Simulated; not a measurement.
# As_S-Pd_Ga (−1) in a 40-atom cell of Ga2S3 (Cc)

One charge state (−1) of a complex in Ga2S3 (Cc), run in a cell of 40 host atoms with 1 S and 1 Ga taken out and 1 As and 1 Pd put in.

Calculated with an electronic-structure code; plane-wave PAW DFT, LDA; relaxation and single points of a defect supercell at fixed charge in a uniform background.

## Step 1: The starting structure

The cell holds 40 atoms: 15 Ga, 1 Pd, 23 S and 1 As. Cell: a = 9.365 Å, b = 9.454 Å, c = 12.612 Å, α = 47.6°, β = 89.7°, γ = 84.2°. It derives from Ga2S3 (space group Cc). Nearest the centre at fractional (0.606, 0.337, 0.641): Pd16 at 1.08 Å, As36 at 1.12 Å, Ga7 at 2.67 Å, S32 at 2.84 Å, S24 at 2.89 Å, S28 at 2.92 Å, S20 at 3.41 Å, Ga2 at 3.52 Å. The cell carries charge −1.

Screening for the image-charge correction: ε∞ = principal values (6.44, 6.55, 6.71), ε0 = principal values (8.73, 9.36, 13.44), computed on the host (DFPT, LDA).

The cell's shortest repeat is 9.4 Å.

The total moment is held at 1 μB.

## Step 2: Relaxation, LDA

Each atom starts 0.08 Å or so off its site in a random direction. Forces are taken at the zone centre alone. The cell holds 1 electron more than the neutral one, with a uniform background that keeps it neutral on the whole. The electron count is odd, so at least one spin is unpaired; this run locks the moment at 1 μB.

Contents of qm1_M1.relax/input.yaml:

```yaml
crystal:
  lattice:
    - [-3.55672039, 6.29346998, 5.95333938]
    - [7.37331524, 0.0, 5.91756461]
    - [10.93003563, 6.29346998, -0.03577476]
  atoms:
    - { symbol: Ga, position: [0.32585055, 0.05484746, 0.24248545] }
    - { symbol: Ga, position: [0.32585055, 0.05484746, 0.74248545] }
    - { symbol: Ga, position: [0.82585055, 0.55484746, 0.24248545] }
    - { symbol: Ga, position: [0.82585055, 0.55484746, 0.74248545] }
    - { symbol: Ga, position: [0.00751455, 0.87318346, 0.42414945] }
    - { symbol: Ga, position: [0.00751455, 0.87318346, 0.92414945] }
    - { symbol: Ga, position: [0.50751455, 0.37318346, 0.42414945] }
    - { symbol: Ga, position: [0.50751455, 0.37318346, 0.92414945] }
    - { symbol: Ga, position: [0.00622654, 0.36634124, 0.0899549] }
    - { symbol: Ga, position: [0.00622654, 0.36634124, 0.5899549] }
    - { symbol: Ga, position: [0.50622654, 0.86634124, 0.0899549] }
    - { symbol: Ga, position: [0.50622654, 0.86634124, 0.5899549] }
    - { symbol: Ga, position: [0.1600451, 0.71252269, 0.24377346] }
    - { symbol: Ga, position: [0.1600451, 0.71252269, 0.74377346] }
    - { symbol: Ga, position: [0.6600451, 0.21252269, 0.24377346] }
    - { symbol: Ga, position: [0.6600451, 0.21252269, 0.74377346] }
    - { symbol: S, position: [0.36668564, 0.12744269, 0.0318608] }
    - { symbol: S, position: [0.36668564, 0.12744269, 0.5318608] }
    - { symbol: S, position: [0.86668564, 0.62744269, 0.0318608] }
    - { symbol: S, position: [0.86668564, 0.62744269, 0.5318608] }
    - { symbol: S, position: [0.2181392, 0.77598912, 0.38331436] }
    - { symbol: S, position: [0.2181392, 0.77598912, 0.88331436] }
    - { symbol: S, position: [0.7181392, 0.27598912, 0.38331436] }
    - { symbol: S, position: [0.7181392, 0.27598912, 0.88331436] }
    - { symbol: S, position: [0.04362579, 0.44373242, 0.37583688] }
    - { symbol: S, position: [0.04362579, 0.44373242, 0.87583688] }
    - { symbol: S, position: [0.54362579, 0.94373242, 0.37583688] }
    - { symbol: S, position: [0.54362579, 0.94373242, 0.87583688] }
    - { symbol: S, position: [0.37416312, 0.61319509, 0.20637421] }
    - { symbol: S, position: [0.37416312, 0.61319509, 0.70637421] }
    - { symbol: S, position: [0.87416312, 0.11319509, 0.20637421] }
    - { symbol: S, position: [0.87416312, 0.11319509, 0.70637421] }
    - { symbol: S, position: [0.046614, 0.96963067, 0.03686751] }
    - { symbol: S, position: [0.046614, 0.96963067, 0.53686751] }
    - { symbol: S, position: [0.546614, 0.46963067, 0.03686751] }
    - { symbol: S, position: [0.546614, 0.46963067, 0.53686751] }
    - { symbol: S, position: [0.21313249, 0.30311219, 0.203386] }
    - { symbol: S, position: [0.21313249, 0.30311219, 0.703386] }
    - { symbol: S, position: [0.71313249, 0.80311219, 0.203386] }
    - { symbol: S, position: [0.71313249, 0.80311219, 0.703386] }
  supercell: [1, 1, 1]
  defects:
    - { substitution: { at: 35, symbol: As } }
    - { substitution: { at: 15, symbol: Pd } }
total_charge: -1
basis:
  ecutwfc: 420
  xc_grid: 2
hamiltonian:
  xc: lda
kpoints:
  mp_grid: { grid: [1, 1, 1] }
magnetization:
  spin_polarized: true
  initial_magnetization: 1
  spin_locking: { lock_magnetization: hard }
scf:
  occupations: { method: fixed }
  max_iter: 60
output:
  forces: true
  charged_corrections:
    epsilon: [[6.45, 0.0, -0.06], [0.0, 6.55, 0.0], [-0.06, 0.0, 6.7]]
    static_epsilon: [[9.5, 0.0, -1.74], [0.0, 9.36, 0.0], [-1.74, 0.0, 12.67]]
    defect_position: [0.605688, 0.336984, 0.640675]
relax:
  f_tol: 0.02
  max_steps: 80
  random_displacement: { amplitude: 0.08, seed: 5218 }
checkpoint:
  write: "../qm1_M1.relax.run"
  compress: false
  write_wavefunctions: true
  write_every: 100000
```

Command:

```bash
$ dft run input.yaml --threads 4 --pin off --max-ram 6594MiB --backend cpu --events-out ev --progress --plain --runs-dir out
```

Numbers of over 12 decimals in the logs are rounded to 6 here.

The log of the run:

```text
[... repeated set-up lines and file paths are left out, and long positions are rounded to six places ...]
Engine: dft, aarch64-unknown-linux-gnu
Pseudopotentials: kind: paw
Pseudopotential: Ga, paw, valence charge 13, recommended cutoff 420 eV (normal), Ga.paw
Pseudopotential: Pd, paw, valence charge 18, recommended cutoff 420 eV (normal), Pd.paw
Pseudopotential: S, paw, valence charge 6, recommended cutoff 420 eV (normal), S.paw
Pseudopotential: As, paw, valence charge 15, recommended cutoff 420 eV (normal), As.paw
Functional definition: SPW92
  exchange = slater_x
  correlation = pw_c
Crystal: 40 atoms, lattice volume = 817.433 Å³
Basis set: ecut = 420 eV, 15993 PW (Γ), exchange–correlation on 128×128×180 points (8 copies of the dense FFT grid, shifted against one another)
Bands: 224, of which v1, the nominal top of the filled ones, is band 184 counted from 1 (183 counted from 0)
Symmetry: 1 space group operations
k-points: 1
Non-local potential: Ga, projectors of the file, l = 0: 2, l = 1: 2, l = 2: 3, l = 3: 1
Non-local potential: Pd, projectors of the file, l = 0: 2, l = 1: 2, l = 2: 2, l = 3: 1
Non-local potential: S, projectors of the file, l = 0: 2, l = 1: 2, l = 2: 2
Non-local potential: As, projectors of the file, l = 0: 2, l = 1: 2, l = 2: 3, l = 3: 1
PAW form: soft (Blöchl's): semilocal exchange-correlation on the pseudo side does not see the compensation charge
PAW frozen core: Ga, regenerated for the run's functional, and the local potential with it (the file was generated under x = pbe(κ = 0.804, μ = 0.219515), c = pbe(β = 0.066725))
PAW frozen core: Pd, regenerated for the run's functional, and the local potential with it (the file was generated under x = pbe(κ = 0.804, μ = 0.219515), c = pbe(β = 0.066725))
PAW frozen core: S, regenerated for the run's functional, and the local potential with it (the file was generated under x = pbe(κ = 0.804, μ = 0.219515), c = pbe(β = 0.066725))
PAW frozen core: As, regenerated for the run's functional, and the local potential with it (the file was generated under x = pbe(κ = 0.804, μ = 0.219515), c = pbe(β = 0.066725))
PAW one-centre angular grid: Ga, 590 points (default); XC on 64 Gauss nodes
PAW one-centre angular grid: Pd, 590 points (default); XC on 64 Gauss nodes
PAW one-centre angular grid: S, 110 points (default); XC on 64 Gauss nodes
PAW one-centre angular grid: As, 590 points (default); XC on 64 Gauss nodes
Initial density: superposition of atomic densities (chi_scale 0.1, normalization cell, long waves kept (reshape's long-wave potential 0.30 eV rms))
Starting moments: Σ|m| = 1 μB on 40 of 40 sites
Initial wavefunctions: pseudopotential atomic-orbital guess
Functional: x = slater, c = lda
SCF iter   1: F=—  HF=-87271.765874 eV  |F-HF|=—  |Δ(HF+E_count)|=         —  Δρ=7.50e-2 (↑7.50e-2 ↓7.46e-2)  dr2=5.14e2  dr2_m=3.60e-2  M=1.000 μB ∫|m|=1.040 μB  β_m=0.30  ethr=3.10e-3  ⟨swp⟩=4.0  Hψ=1348  notcnv=0  defer=70
preconditioner: auto → Resta (q_TF=auto, 2.387 Å⁻¹)  ε∞=4.3  [insulator: Δε(μ)=0.076 eV  Ē_g=13.405 eV  n_scr=196 (ndim 8)  ℏωp=24.3 eV  f_vac=0.000  ε∞_Penn≈4.3]
spin=Collinear: Resta preconditioning applied to the charge; magnetization (m = ρ↑ − ρ↓) channel mixes plain (no charge-response kernel on spin).
SCF iter   2: F=—  HF=-87252.035921 eV  |F-HF|=—  |Δ(HF+E_count)|=    1.97e1  Δρ=3.53e-2 (↑3.53e-2 ↓3.52e-2)  dr2=6.61e1  dr2_m=5.81e-2  M=1.000 μB ∫|m|=1.023 μB  β_m=0.26  ethr=3.10e-3  ⟨swp⟩=5.0  Hψ=1088  notcnv=0  defer=70
SCF iter   3: F=—  HF=-87241.520242 eV  |F-HF|=—  |Δ(HF+E_count)|=    1.05e1  Δρ=2.14e-2 (↑2.14e-2 ↓2.08e-2)  dr2=2.58e1  dr2_m=4.52e-2  M=1.000 μB ∫|m|=1.025 μB  β_m=0.63  ethr=3.10e-3  ⟨swp⟩=3.0  Hψ=868  notcnv=0  defer=76
SCF iter   4: F=—  HF=-87238.164802 eV  |F-HF|=—  |Δ(HF+E_count)|=    3.36e0  Δρ=1.82e-2 (↑1.44e-2 ↓1.82e-2)  dr2=1.57e1  dr2_m=7.97e-2  M=1.000 μB ∫|m|=1.054 μB  β_m=0.78  ethr=3.10e-3  ⟨swp⟩=4.0  Hψ=917  notcnv=0  defer=70
SCF iter   5: F=—  HF=-87236.950684 eV  |F-HF|=—  |Δ(HF+E_count)|=    1.21e0  Δρ=5.09e-3 (↑4.54e-3 ↓5.09e-3)  dr2=1.49e0  dr2_m=1.18e-2  M=1.000 μB ∫|m|=1.053 μB  β_m=0.65  ethr=3.10e-3  ⟨swp⟩=3.0  Hψ=651  notcnv=0  defer=76
SCF iter   6: F=—  HF=-87236.738163 eV  |F-HF|=—  |Δ(HF+E_count)|=   2.13e-1  Δρ=3.33e-3 (↑2.82e-3 ↓3.33e-3)  dr2=3.80e-1  dr2_m=8.44e-3  M=1.000 μB ∫|m|=1.059 μB  β_m=0.69  ethr=4.05e-4  ⟨swp⟩=3.0  Hψ=746  notcnv=0  defer=77
SCF iter   7: F=—  HF=-87236.683755 eV  |F-HF|=—  |Δ(HF+E_count)|=   5.44e-2  Δρ=1.41e-3 (↑1.35e-3 ↓1.41e-3)  dr2=8.47e-2  dr2_m=2.78e-3  M=1.000 μB ∫|m|=1.064 μB  β_m=0.79  ethr=1.04e-4  ⟨swp⟩=3.0  Hψ=520  notcnv=0  defer=77
SCF iter   8: F=—  HF=-87236.672632 eV  |F-HF|=—  |Δ(HF+E_count)|=   1.11e-2  Δρ=7.77e-4 (↑7.77e-4 ↓6.25e-4)  dr2=4.07e-2  dr2_m=2.12e-4  M=1.000 μB ∫|m|=1.070 μB  β_m=0.72  ethr=2.31e-5  ⟨swp⟩=3.0  Hψ=752  notcnv=0  defer=77
SCF iter   9: F=—  HF=-87236.668630 eV  |F-HF|=—  |Δ(HF+E_count)|=   4.00e-3  Δρ=4.84e-4 (↑4.84e-4 ↓4.14e-4)  dr2=1.95e-2  dr2_m=3.20e-5  M=1.000 μB ∫|m|=1.072 μB  β_m=0.69  ethr=1.11e-5  ⟨swp⟩=2.0  Hψ=732  notcnv=0  defer=77
SCF iter  10: F=—  HF=-87236.666146 eV  |F-HF|=—  |Δ(HF+E_count)|=   2.48e-3  Δρ=1.48e-4 (↑1.48e-4 ↓9.14e-5)  dr2=8.21e-4  dr2_m=2.11e-5  M=1.000 μB ∫|m|=1.073 μB  β_m=0.84  ethr=5.30e-6  ⟨swp⟩=2.5  Hψ=445  notcnv=0  defer=77
SCF iter  11: F=—  HF=-87236.666801 eV  |F-HF|=—  |Δ(HF+E_count)|=   6.56e-4  Δρ=3.70e-5 (↑3.70e-5 ↓3.26e-5)  dr2=5.93e-5  dr2_m=6.74e-7  M=1.000 μB ∫|m|=1.074 μB  β_m=0.76  ethr=2.24e-7  ⟨swp⟩=2.0  Hψ=832  notcnv=0  defer=71
SCF iter  12: F=—  HF=-87236.666789 eV  |F-HF|=—  |Δ(HF+E_count)|=   1.27e-5  Δρ=1.16e-5 (↑1.16e-5 ↓9.39e-6)  dr2=3.72e-6  dr2_m=1.38e-7  M=1.000 μB ∫|m|=1.074 μB  β_m=0.74  ethr=2.72e-9  ⟨swp⟩=2.5  Hψ=1565  notcnv=0
SCF iter  13: F=-87236.666788 eV  HF=-87236.666788 eV  |F-HF|=4.22e-7  |Δ(HF+E_count)|=   6.13e-7  Δρ=3.66e-6 (↑3.50e-6 ↓3.66e-6)  dr2=4.77e-7  dr2_m=1.30e-8  M=1.000 μB ∫|m|=1.074 μB  ethr=1.01e-9  ⟨swp⟩=3.0  Hψ=1185  notcnv=0
SCF 1 converged in 13 iterations: F = -87236.666788 eV  dr2 = 4.77e-7
  greatest PAW one-centre occupation: 0.999 electrons in one spin orbital (limit 2), on the As atom at site 35 (counted from 0), in its partial waves of l = 2
relax step   1: F+E_penalty+E_count = -87236.66678767 eV  Δ(F+E_penalty+E_count) = +0.000e0 eV  max|allowed force component| = 1.628e0 eV/Å  Δτ_max = 0.0000 Å  (13 SCF iters, dr2 threshold 1.00e-5 eV, accepted)
[... the SCF cycles and remarks between the steps are left out from here to the last step ...]
[...]
NSCF: frozen V_eff on 1 k-points
the band table was solved once a step of the walk had ended and its energy, with any forces and stress, was formed, with the checks that follow a solve (1861 applications of the Hamiltonian). They found nothing against the state; [...]
SCF converged after 6 iterations
Stability checked in part: among states of this total moment the steps that led to this state did not find it unstable. No probe was made; neither looks for a lower state of another moment (fixed_total_moment; see scf.lower_state_search)
Magnetization: 1.0000 μB (184.0000 up, 183.0000 down)
Absolute magnetization: 1.0581 μB (∫|ρ↑−ρ↓|, with the PAW one-centre terms)
Spin contamination: 0.0009 ħ² per cell (⟨S²⟩ above its minimum at these occupations)
Per-site moments (μB) at R_I (Å): [(0.000171625, 0.904815), (0.00213362, 0.922551), (0.000586197, 0.903062), [... 37 left out ...]
Free energy (F): -87239.058590 eV
Harris-Foulkes:  -87239.058591 eV  (|F-HF|=3.41e-8)
Internal energy: -87239.058590 eV  (E = F + TS)
E sigma→0 (E₀):  -87239.058590 eV
Fermi energy:    7.314128 (↑ 7.314128, ↓ 6.842031) eV
--- Per-component energies (eV) ---
  E_band       = -1822.570779
  E_kinetic    = 4845.789713
  E_local      = -42623.822412  (includes V_loc(G=0)·N_el)
  E_nonlocal   = 6668.014638
  E_hartree    = 19488.196941
  E_xc         = -3500.501039
  E_vxc        = -3198.868080  (∫ρ·V_xc dr)
  E_paw        = -47181.703287  (= ΣΔE_a)
  E_vpaw       = -6490.086551  (= ΣTr[D̂ρ^β])
  E_aug_tail   = -0.001726  (compensation charges beyond the density's cutoff)
  E_ewald      = -24967.238124
  E_core_change = 32.206706  (= ΣΔE_core)
  E_smearing   = -0.000000  (= −TS)
  E_closure    = 0.000000  (closes the sum)
  E_deformation_potential = -12.894727  (in the stress; not in F)
  Σ components = -87239.058590   (vs F -87239.058590, Δ=0.00e0)
--- Forces (eV/Å), atoms counted from 1 ---
  atom   1  Ga    -0.00099175     0.00014511    -0.00152610
  atom   2  Ga     0.00383968    -0.00068536    -0.00344314
  atom   3  Ga     0.00116689     0.00098312    -0.00389286
  atom   4  Ga    -0.00485193    -0.00254356     0.00250738
  atom   5  Ga    -0.00087209    -0.00283013     0.00396192
  atom   6  Ga     0.00212655    -0.00260617    -0.00470481
  atom   7  Ga    -0.00364075     0.00157586     0.00106499
  atom   8  Ga    -0.00526106     0.00014056    -0.00143159
  atom   9  Ga     0.00035416    -0.00320209    -0.00500606
  atom  10  Ga    -0.00095752     0.00104192    -0.00022233
  atom  11  Ga     0.00049334    -0.00149865    -0.00506055
  atom  12  Ga     0.00463585    -0.00085610    -0.00230916
  atom  13  Ga     0.00158881     0.00109854    -0.00508237
  atom  14  Ga    -0.00497153     0.00437169    -0.00403720
  atom  15  Ga     0.00192384    -0.00257313     0.00046231
  atom  16  Pd     0.00238228    -0.00008634    -0.00436296
  atom  17  S     -0.00223651     0.00027017     0.00334701
  atom  18  S     -0.00390512     0.00070731    -0.00256269
  atom  19  S     -0.00248862    -0.00064368     0.00433773
  atom  20  S      0.00636093    -0.00053392    -0.00498805
  atom  21  S      0.00068241     0.00046016     0.00141044
  atom  22  S      0.00059193    -0.00054744     0.00049363
  atom  23  S     -0.00290049     0.00048940     0.00430818
  atom  24  S      0.00463049     0.00218749    -0.00188864
  atom  25  S     -0.00259273    -0.00187476     0.00380825
  atom  26  S      0.00062774    -0.00334717     0.00179970
  atom  27  S     -0.00038382     0.00047490     0.00022656
  atom  28  S     -0.00515923    -0.00064688     0.00396950
  atom  29  S      0.00133919     0.00367194     0.00319079
  atom  30  S      0.00104888     0.00048210    -0.00120935
  atom  31  S     -0.00111381     0.00550098    -0.00005182
  atom  32  S      0.00077279     0.00084651    -0.00001178
  atom  33  S     -0.00104473    -0.00045659     0.00445913
  atom  34  S      0.00022832    -0.00159070     0.00446883
  atom  35  S      0.00323631    -0.00054081     0.00141907
  atom  36  As     0.00306826     0.00107672    -0.00083623
  atom  37  S      0.00274664     0.00075156     0.00315440
  atom  38  S      0.00052125    -0.00083302     0.00023346
  atom  39  S     -0.00153619    -0.00115909     0.00342390
  atom  40  S      0.00056484     0.00279824     0.00060250
  max |Σ_I F_I| component: 2.35e-5 eV/Å
--- Charged-cell corrections in eV (Makov–Payne, q = -1.000 e, ε = [[9.500, 0.000, -1.740], [0.000, 9.360, 0.000], [-1.740, 0.000, 12.670]]) ---
  F (periodic)     = -87239.058590  (uncorrected; the corrections below are reported, never added to it)
  E_corr1          = +0.210788  (monopole, q²α_M/2ε̄L, of the cell on which ε is isotropic)
  F Makov-Payne    = -87238.847803  (F + E_corr1; no measured alignment; for a localised charge, not one spread in a band: unchecked)
  no potential alignment in this run, which stands beside a crystal: run the host's input off dft write-host-input, and read the two finished runs by dft place-levels (neither reads a slab, a wire or a sheet, whose cell leaves a vacuum)
--- Band table (eV) ---
  k-point 0 ↑: bands = ["-77.0485", "-43.1314", "-42.8203", "-42.6659", [... 216 left out ...] "11.8641", "11.9625", "12.0038", "12.1475"]
  k-point 0 ↓: bands = ["-76.8850", "-42.8863", "-42.6922", "-42.5427", [... 216 left out ...] "11.8770", "11.9826", "12.0183", "12.1590"]
--- Relaxed structure (10 steps of the walk, 9 accepted, 0 SCFs on fresh bases) ---
  F+E_penalty+E_count = -87239.05859050 eV   max|allowed force component| = 6.360e-3 eV/Å
  atoms:
    - { symbol: Ga, position: [0.332447, 0.048943, 0.240045] }
    - { symbol: Ga, position: [0.349374, 0.027895, 0.748776] }
    - { symbol: Ga, position: [0.823707, 0.553237, 0.246750] }
    - { symbol: Ga, position: [0.820803, 0.553944, 0.749743] }
    - { symbol: Ga, position: [0.007212, 0.870637, 0.424980] }
    - { symbol: Ga, position: [0.002783, 0.888648, 0.915723] }
    - { symbol: Ga, position: [0.496020, 0.375964, 0.427168] }
    - { symbol: Ga, position: [0.518924, 0.364362, 0.932671] }
    - { symbol: Ga, position: [0.009124, 0.364826, 0.095500] }
    - { symbol: Ga, position: [0.029180, 0.362721, 0.591992] }
    - { symbol: Ga, position: [0.508000, 0.863628, 0.079213] }
    - { symbol: Ga, position: [0.506086, 0.862472, 0.590560] }
    - { symbol: Ga, position: [0.161528, 0.722834, 0.230800] }
    - { symbol: Ga, position: [0.156134, 0.719747, 0.745782] }
    - { symbol: Ga, position: [0.660741, 0.205576, 0.254559] }
    - { symbol: Pd, position: [0.657079, 0.198989, 0.739492] }
    - { symbol: S, position: [0.373278, 0.123838, 0.029692] }
    - { symbol: S, position: [0.363521, 0.120184, 0.528529] }
    - { symbol: S, position: [0.872368, 0.626357, 0.037487] }
    - { symbol: S, position: [0.882849, 0.613508, 0.543914] }
    - { symbol: S, position: [0.214569, 0.780908, 0.374749] }
    - { symbol: S, position: [0.214535, 0.778750, 0.885603] }
    - { symbol: S, position: [0.712603, 0.277973, 0.388998] }
    - { symbol: S, position: [0.713079, 0.290260, 0.868470] }
    - { symbol: S, position: [0.045568, 0.453967, 0.370187] }
    - { symbol: S, position: [0.040677, 0.452663, 0.877923] }
    - { symbol: S, position: [0.547232, 0.931427, 0.380525] }
    - { symbol: S, position: [0.559352, 0.911498, 0.882195] }
    - { symbol: S, position: [0.368923, 0.615941, 0.196634] }
    - { symbol: S, position: [0.372814, 0.610815, 0.722297] }
    - { symbol: S, position: [0.872658, 0.114637, 0.209793] }
    - { symbol: S, position: [0.888312, 0.128652, 0.697116] }
    - { symbol: S, position: [0.040070, 0.982326, 0.031403] }
    - { symbol: S, position: [0.054947, 0.973369, 0.530841] }
    - { symbol: S, position: [0.547084, 0.459212, 0.048618] }
    - { symbol: As, position: [0.484234, 0.464014, 0.566138] }
    - { symbol: S, position: [0.222328, 0.298170, 0.201274] }
    - { symbol: S, position: [0.261377, 0.309826, 0.683346] }
    - { symbol: S, position: [0.698472, 0.783755, 0.222138] }
    - { symbol: S, position: [0.715796, 0.820185, 0.690940] }
```

Run time: 63 s. Hardware: 4 threads of Arm Neoverse V2, shared host; peak memory 1.4 GiB.

[end of part 1 of 2]

[Logs are printed without paths, hosts, clocks, repeated set-up lines and the standing remarks that a program may print on its own settings, such as how far it seeks lower states.]

[Hosts, paths, dates, database ids (printed as entryN), source tags and the programs' standing remarks are cut or masked in the printed files.]

[A defect's name tells the site on which it was built; relaxed atoms can leave that site.]

[For some hosts the program warned that the k-mesh of the response run may be too coarse for force constants and the static dielectric constant; such warnings are not shown here.]
